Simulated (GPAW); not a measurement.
An input for GPAW 26.7.0 (WO3 (Pm-3m)):

```python
import json
import numpy as np
from gpaw.mpi import world
from gpaw import GPAW

calc = GPAW('gs.gpw').fixed_density(kpts={'size': (6, 6, 6), 'gamma': True},
    nbands=72,
    convergence={'bands': 62},
    txt='nscf.txt')
calc.write('full.gpw', mode='all')
res = {}
kpts = calc.get_ibz_k_points()
res['kpts'] = kpts
res['eigenvalues'] = [calc.get_eigenvalues(kpt=k) for k in range(len(kpts))]
res['n_electrons'] = calc.get_number_of_electrons()

if world.rank == 0:
    with open('result.json', 'w') as f:
        json.dump(res, f, default=lambda x: x.tolist())
```

```sh
mpirun -n 4 gpaw python run.py
```

The stored states that it reads are on a 6×6×6 mesh. Symmetry: Pm-3m, No. 221, cubic system. The conventional cell has a = 3.806 Å, b = 3.806 Å, c = 3.806 Å, α = 90.00°, β = 90.00°, γ = 90.00°. Nearest to W lie 6 O at 1.90 Å. Nearest to O lie 2 W at 1.90 Å. Farther neighbours and most contacts between anions are not listed.

**Question.** Estimate wall time and host memory on 4 MPI ranks of Arm Neoverse V1, shared host.

It took 18 s; on shared hardware allow 9 s to 36 s. Peak host memory was 0.78 GiB.

[Paths, hosts, dates, memory and timing lines, banners, echoed tables and standing remarks are left out of the program output.]

[Logs are printed without paths, hosts, clocks, repeated set-up lines and the standing remarks that a program may print on its own settings, such as how far it seeks lower states.]

[Runs of the session that timed out or met a known fault of the program may be left out.]

[Hosts, paths, dates, database ids (printed as entryN), source tags and the programs' standing remarks are cut or masked in the printed files.]
